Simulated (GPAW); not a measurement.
# Energy-loss spectra of Cu3Te at finite momentum

What would EELS show for Cu3Te at finite q?

Calculated with GPAW 26.7.0; DFT, RPBE, plane-wave PAW (GPAW data sets), scalar-relativistic, linear-response TDDFT with the ALDA kernel, finite momentum transfer.

**1. The structure**

The structure is cubic, space group Pm-3m (No. 221). Conventional cell: a = 3.947 Å, b = 3.947 Å, c = 3.947 Å, α = 90.00°, β = 90.00°, γ = 90.00°. Nearest to Te lie 12 Cu at 2.79 Å. Nearest to Cu lie 8 Cu at 2.79 Å and 4 Te at 2.79 Å. Farther neighbours and most contacts between anions are not listed.

As a file:

```cif
data_structure
_symmetry_space_group_name_H-M 'Pm-3m'
_symmetry_Int_Tables_number 221
_cell_length_a 3.9467
_cell_length_b 3.9467
_cell_length_c 3.9467
_cell_angle_alpha 90.000
_cell_angle_beta 90.000
_cell_angle_gamma 90.000
_cell_volume 61.47
loop_
_atom_site_label
_atom_site_type_symbol
_atom_site_symmetry_multiplicity
_atom_site_Wyckoff_symbol
_atom_site_fract_x
_atom_site_fract_y
_atom_site_fract_z
_atom_site_occupancy
Te1 Te 1 a 0.00000 0.00000 0.00000 1
Cu1 Cu 3 c 0.50000 0.50000 0.00000 1
```

**2. Ground state**

The self-consistent density comes first; it also tells whether there is a gap, which decides the occupations and the need for a Drude term.

This step: DFT, RPBE, plane-wave PAW (GPAW data sets), scalar-relativistic, ground state (GPAW 26.7.0).

File gs.py:

```python
from ase import Atoms
from ase.dft.bandgap import bandgap
from gpaw import GPAW, PW, FermiDirac

atoms = Atoms(['Te', 'Cu', 'Cu', 'Cu'],
              cell=[[3.946662000000, 0.000000000000, 0.000000000000],
                    [0.000000000000, 3.946662000000, 0.000000000000],
                    [0.000000000000, 0.000000000000, 3.946662000000]],
              scaled_positions=[[0.000000000000, 0.000000000000, 0.000000000000],
                                [0.500000000000, 0.500000000000, 0.000000000000],
                                [0.500000000000, 0.000000000000, 0.500000000000],
                                [0.000000000000, 0.500000000000, 0.500000000000]],
              pbc=[True, True, True])
atoms.calc = GPAW(mode=PW(400), xc='RPBE', kpts={'size': (6, 6, 6), 'gamma': True},
                  occupations=FermiDirac(0.05), maxiter=150, txt='gs.txt')
print('energy (eV)', atoms.get_potential_energy())
print('Fermi level (eV)', atoms.calc.get_fermi_level())
print('valence electrons', atoms.calc.get_number_of_electrons())
print('gap (eV)', bandgap(atoms.calc, output=None)[0])
print('direct gap (eV)', bandgap(atoms.calc, direct=True, output=None)[0])
atoms.calc.write('gs.gpw')
```

Started as:

```bash
$ OMP_NUM_THREADS=1 python gs.py
```

Numbers of over 12 decimals in the logs are rounded to 6 here.

What it wrote:

```text
__  _  _
 | _ |_)|_||  |
 |__||  | ||/\| - 26.7.0

Versions:
  Python: 3.12.14
  ASE:    3.29.0
  Numpy:  2.5.5
  Scipy:  1.18.1
  Libxc:  7.0.0

Input parameters:
  mode=PW(ecut=400.0),
  kpts=MonkhorstPack(size=(6, 6, 6), gamma=True),
  maxiter=150,
  occupations=Occupations(name='fermi-dirac', width=0.05, fixmagmom=False),
  xc=XC(name='RPBE')

Diagonalizing LCAO Hamiltonian
Converting LCAO to pw mode
   .---------.
[...]
| band index |      eig [eV] | occ [0-2] |
|          0 |        -4.806 |     2.000 |
|        ... |               |           |
|         12 |         6.208 |     2.000 |
|         13 |         6.624 |     2.000 |
[...]
|         26 |        19.980 |     0.000 |
|         27 |        19.980 |     0.000 |

No gap
No difference between direct/indirect transitions

--- standard output ---
energy (eV) -11.450356
Fermi level (eV) 9.172177
valence electrons 39.0
gap (eV) 0.0
direct gap (eV) 0.0
[key lines of the parts left out:]
Converged in 9 steps
Free energy:     -11.453848
dipole moment: (-25.259134, -25.259134, -25.259134)  # |e|*Ang
```

Wall time 8.3 s (1 thread of Intel Xeon Platinum 8488C (Sapphire Rapids), shared host); peak memory 0.15 GiB.

Numbers from this step:

```
energy       : -11.45 eV
Fermi energy : 9.172 eV
electrons    : 39
```

There are states at the Fermi level within the smearing, so the occupations stay smeared.

**3. Bands for the response**

The response needs many more empty bands than the density does.

This step: DFT, RPBE, plane-wave PAW (GPAW data sets), scalar-relativistic, bands at fixed density (GPAW 26.7.0).

File nscf.py:

```python
from ase.dft.bandgap import bandgap
from gpaw import GPAW, FermiDirac

calc = GPAW('gs.gpw').fixed_density(kpts={'size': (8, 8, 8), 'gamma': True}, nbands=57, convergence={'bands': 51},
                                    occupations=FermiDirac(0.05), txt='nscf.txt')
print('gap (eV)', bandgap(calc, output=None)[0])
print('direct gap (eV)', bandgap(calc, direct=True, output=None)[0])
print('top band over the Fermi level (eV)', min(calc.get_eigenvalues(kpt=k)[50] for k in range(len(calc.get_ibz_k_points()))) - calc.get_fermi_level())
calc.write('full.gpw', mode='all')
```

Started as:

```bash
$ OMP_NUM_THREADS=1 python nscf.py
```

What it wrote:

```text
Diagonalizing LCAO Hamiltonian
Converting LCAO to pw mode
convergence criteria:
- Maximum integral of absolute [eigenst]ate change: 4e-08 eV^2 / valence electron
maximum number of iterations: 150

SCF iterations
|iter     |      energy | eigst |  dens |
|iter:   1||             | +3.09 |       |
|iter:   2||             | +1.84 |       |
|iter:   3||             | +0.69 |       |
[...]
|iter:  13||             | -6.57 |       |
|iter:  14||             | -7.02 |       |
|iter:  15||             | -7.46c|       |
SCF steps: 15
  __  _  _
 | _ |_)|_||  |
 |__||  | ||/\| - 26.7.0

Versions:
  Python: 3.12.14
  ASE:    3.29.0
  Numpy:  2.5.5
  Scipy:  1.18.1
  Libxc:  7.0.0

Input parameters:
  mode=PW(ecut=400.0),
  convergence={'bands': 51},
  gpts=array([20, 20, 20]),
  kpts=MonkhorstPack(size=(8, 8, 8), gamma=True),
  maxiter=150,
  nbands=57,
  occupations=Occupations(name='fermi-dirac', width=0.05, fixmagmom=False),
  parallel={},
  xc=XC(name='RPBE')

--- standard output ---
gap (eV) 0.0
direct gap (eV) 0.0
top band over the Fermi level (eV) 27.504924
```

Wall time 30 s (1 thread); peak memory 0.19 GiB.

**4. Loss with ALDA**

The adiabatic LDA kernel adds short-range exchange and correlation to the response; in crystals it binds no excitons.

This step: DFT, RPBE, plane-wave PAW (GPAW data sets), scalar-relativistic, linear-response TDDFT with the ALDA kernel, finite momentum transfer (GPAW 26.7.0).

File eels.py:

```python
import numpy as np
from gpaw.response.df import DielectricFunction

df = DielectricFunction('full.gpw', frequencies={'type': 'nonlinear', 'domega0': 0.03, 'omega2': 8},
                        ecut=50,
                        eta=0.2,
                        nbands=51,
                        txt='df.txt')
for i, q_c in enumerate([[0.0000000000, 0.0000000000, 0.2500000000], [0.0000000000, 0.0000000000, 0.5000000000]]):
    df.get_eels_spectrum(xc='ALDA', q_c=np.array(q_c), filename=f'eels_{i}.csv')
```

Started as:

```bash
$ OMP_NUM_THREADS=1 python eels.py
```

What it wrote:

```text
Using integrator: PointIntegrator
NonLinearFrequencyDescriptor(from 0.000 to 48.709 eV, 462 points)
Nonperiodic BCs:  [False False False]
Using integrator: PointIntegrator
NonLinearFrequencyDescriptor(from 0.000 to 48.709 eV, 462 points)
Nonperiodic BCs:  [False False False]
Using integrator: PointIntegrator

Calculating chi0 body with:
    Ground state adapter containing:
    Number of spins: 1
    Number of kpoints: 512
    Number of irreducible kpoints: 35
    Number of completely occupied states: 17
    Number of partially occupied states: 23

    Linear response parametrization:
    q_c: [0.0, 0.0, 0.25]
    Number of frequency points: 462
    Planewave cutoff: 50.0
    Number of bands: 51
    Number of planewaves: 53
    Broadening (eta): 0.2

Integrating chi0 body.

Symmetries of q_c:
    Direct symmetries (Uq -> q): 8
    Indirect symmetries (TUq -> q): 0
In total 8 allowed symmetries.

120 groups of equivalent kpoints. 76.5625% reduction.

Integral kind: spectral function
```

Wall time 20 s (1 thread); peak memory 0.62 GiB.

Numbers from this step:

```
centre of weight of the strongest loss peak in the window : 21.17 eV
```

The momentum lies along (0.00, 0.00, 1.00); shown as far as the bands summed reach, 27 eV; sum at mesh points, not converged in k. Table of loss function −Im 1/ε(q,E) by energy loss; read off at these points:

```tsv
energy loss (eV)	q = 0.40 Å⁻¹	q = 0.80 Å⁻¹
0.0	0	0
0.5	0.00542	0.00468
1.0	0.0183	0.0195
1.5	0.0264	0.0295
2.0	0.0355	0.0381
2.5	0.0362	0.0387
3.0	0.0421	0.0352
3.5	0.0471	0.0479
4.0	0.0670	0.0580
4.5	0.0802	0.0839
5.0	0.114	0.0930
5.5	0.124	0.112
6.0	0.145	0.114
6.5	0.131	0.130
7.0	0.130	0.133
7.5	0.149	0.138
8.0	0.172	0.151
8.5	0.204	0.179
9.0	0.204	0.207
9.5	0.223	0.212
10.0	0.256	0.291
10.5	0.302	0.294
11.0	0.337	0.313
11.5	0.358	0.314
12.0	0.383	0.354
12.5	0.469	0.496
13.0	0.654	0.553
13.5	0.799	0.446
14.0	0.967	0.556
14.5	1.03	0.642
15.0	1.08	0.756
15.5	1.21	0.806
16.0	1.23	0.838
16.5	1.37	0.963
17.0	1.39	1.02
17.5	1.35	1.10
18.0	1.32	1.13
18.5	1.25	1.15
19.0	1.28	1.20
19.5	1.55	1.40
20.0	1.76	1.60
20.5	2.00	1.79
21.0	1.99	1.77
21.5	2.08	2.01
22.0	2.21	2.13
22.5	2.04	2.13
23.0	1.99	1.86
23.5	1.73	1.87
24.0	1.59	1.62
24.5	1.36	1.40
25.0	1.17	1.21
25.5	1.11	1.15
26.0	1.13	1.21
26.5	1.05	1.19
27.0	1.03	1.15
```

The loss function −Im 1/ε(q,E) (q = 0.40 Å⁻¹) has its highest peak at 22.0 eV.

**5. Loss at finite momentum**

At finite momentum transfer the loss function −Im 1/ε shows plasmons and single-particle transitions.

This step: DFT, RPBE, plane-wave PAW (GPAW data sets), scalar-relativistic, RPA, finite momentum transfer (GPAW 26.7.0).

File eels.py:

```python
import numpy as np
from gpaw.response.df import DielectricFunction

df = DielectricFunction('full.gpw', frequencies={'type': 'nonlinear', 'domega0': 0.03, 'omega2': 8},
                        ecut=50,
                        eta=0.2,
                        nbands=51,
                        txt='df.txt')
for i, q_c in enumerate([[0.0000000000, 0.0000000000, 0.1250000000], [0.0000000000, 0.0000000000, 0.2500000000], [0.0000000000, 0.0000000000, 0.5000000000]]):
    df.get_eels_spectrum(xc='RPA', q_c=np.array(q_c), filename=f'eels_{i}.csv')
```

Started as:

```bash
$ OMP_NUM_THREADS=1 python eels.py
```

What it wrote:

```text
Using integrator: PointIntegrator
NonLinearFrequencyDescriptor(from 0.000 to 48.709 eV, 462 points)
Nonperiodic BCs:  [False False False]
Using integrator: PointIntegrator
NonLinearFrequencyDescriptor(from 0.000 to 48.709 eV, 462 points)
Nonperiodic BCs:  [False False False]
Using integrator: PointIntegrator

Calculating chi0 body with:
    Ground state adapter containing:
    Number of spins: 1
    Number of kpoints: 512
    Number of irreducible kpoints: 35
    Number of completely occupied states: 17
    Number of partially occupied states: 23

    Linear response parametrization:
    q_c: [0.0, 0.0, 0.125]
    Number of frequency points: 462
    Planewave cutoff: 50.0
    Number of bands: 51
    Number of planewaves: 49
    Broadening (eta): 0.2

Integrating chi0 body.

Symmetries of q_c:
    Direct symmetries (Uq -> q): 8
    Indirect symmetries (TUq -> q): 0
In total 8 allowed symmetries.

120 groups of equivalent kpoints. 76.5625% reduction.

Integral kind: spectral function
```

Elapsed: 20 s, on 1 thread; peak memory 0.29 GiB.

The momentum lies along (0.00, 0.00, 1.00); shown as far as the bands summed reach, 27 eV; sum at mesh points, not converged in k. The loss function −Im 1/ε(q,E) by energy loss; read off at these points:

```tsv
energy loss (eV)	q = 0.20 Å⁻¹	q = 0.40 Å⁻¹	q = 0.80 Å⁻¹
0.0	0	0	0
1.0	0.0144	0.0184	0.0187
2.0	0.0500	0.0350	0.0355
3.0	0.0487	0.0417	0.0335
4.0	0.0895	0.0660	0.0552
5.0	0.107	0.112	0.0877
6.0	0.146	0.143	0.107
7.0	0.148	0.129	0.126
8.0	0.172	0.169	0.142
9.0	0.211	0.201	0.191
10.0	0.274	0.252	0.268
11.0	0.382	0.333	0.291
12.0	0.422	0.373	0.322
13.0	0.652	0.636	0.515
14.0	1.12	0.941	0.511
15.0	1.17	1.06	0.699
16.0	1.30	1.21	0.779
17.0	1.49	1.38	0.954
18.0	1.40	1.32	1.06
19.0	1.37	1.27	1.13
20.0	1.72	1.74	1.51
21.0	1.97	1.97	1.70
22.0	2.26	2.17	2.06
22.4	2.01	2.05	2.11
23.0	1.86	1.97	1.88
24.0	1.46	1.58	1.68
25.0	1.21	1.19	1.25
26.0	1.09	1.14	1.24
27.0	1.06	1.03	1.18
```

The loss function −Im 1/ε(q,E) (q = 0.20 Å⁻¹) has its highest peak at 21.9 eV.

**6. Results**

* centre of weight of the strongest loss peak in the window (loss with ALDA, q = 0.40 per Å): 21.2 eV

**Reading.** At q = 0.40 Å⁻¹ the loss function has distinct maxima near 17.0 eV and 22.0 eV. Heights and fine structure depend on the k-mesh and the broadening typed. Spin-orbit coupling is left out although heavy atoms are present. The window ends at 27 eV, and stronger loss can lie above it. 

[Machine, clock and banner lines and Python warnings are left out of the logs.]

[Logs are printed without paths, hosts, clocks, repeated set-up lines and the standing remarks that a program may print on its own settings, such as how far it seeks lower states.]

[Hosts, paths, dates, database ids (printed as entryN), source tags and the programs' standing remarks are cut or masked in the printed files.]
